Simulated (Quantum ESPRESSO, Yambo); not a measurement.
Two runs on RbBr (Fm-3m).

The database entry behind the starting cell differs from later determinations by our own check (about 0.5 % short), so it need not match the best structure at ambient conditions.

```xyz
2
Lattice="0.0000 3.4270 3.4270 3.4270 0.0000 3.4270 3.4270 3.4270 0.0000" Properties=species:S:1:pos:R:3 pbc="T T T"
Rb    0.0000    0.0000    0.0000
Br    3.4270    3.4270    3.4270
```

The cell and positions come from the Crystallography Open Database and are kept as given unless a step says otherwise.

The first (Yambo, G0W0 on PBE, norm-conserving files, 4×4×4 mesh, 195 bands, screening to 197.3 eV, Godby-Needs plasmon pole) moved the gap on the mesh from 4.36 eV to 7.57 eV.

Q: What gap does the second give (Yambo, evGW0 on PBE, norm-conserving files, 4×4×4 mesh, 195 bands, screening to 197.3 eV, Godby-Needs plasmon pole, carried to self-consistency)?

7.82 eV, that is +0.25 eV from the first. Updating the levels in G widens the gap a little.

The many-body steps are scalar-relativistic: spin-orbit coupling is not in them.

Measured cost of this study's runs, whether or not they are used above (PBE, RbBr, 2 atoms, cutoff 76 Ry), all on 16 MPI ranks of AMD EPYC 7R43 (Zen 3), shared host:

| program | run | k-mesh | bands | wall time |
| --- | --- | --- | --- | --- |
| Quantum ESPRESSO's pw.x | SCF | 6×6×6 | – | 6.3 s |
| Quantum ESPRESSO's pw.x | states at fixed density | 4×4×4 | 195 | 8.1 s |

Each time is that of one step. Some steps read the files of earlier runs, which need not all be listed here.

[Paths, hosts, dates, memory and timing lines, banners, echoed tables and standing remarks are left out of the program output.]

[Logs are printed without paths, hosts, clocks, repeated set-up lines and the standing remarks that a program may print on its own settings, such as how far it seeks lower states.]

[Runs of the session that timed out or met a known fault of the program may be left out.]

[Hosts, paths, dates, database ids (printed as entryN), source tags and the programs' standing remarks are cut or masked in the printed files.]

[This study's Quantum ESPRESSO runs used version 7.5.]
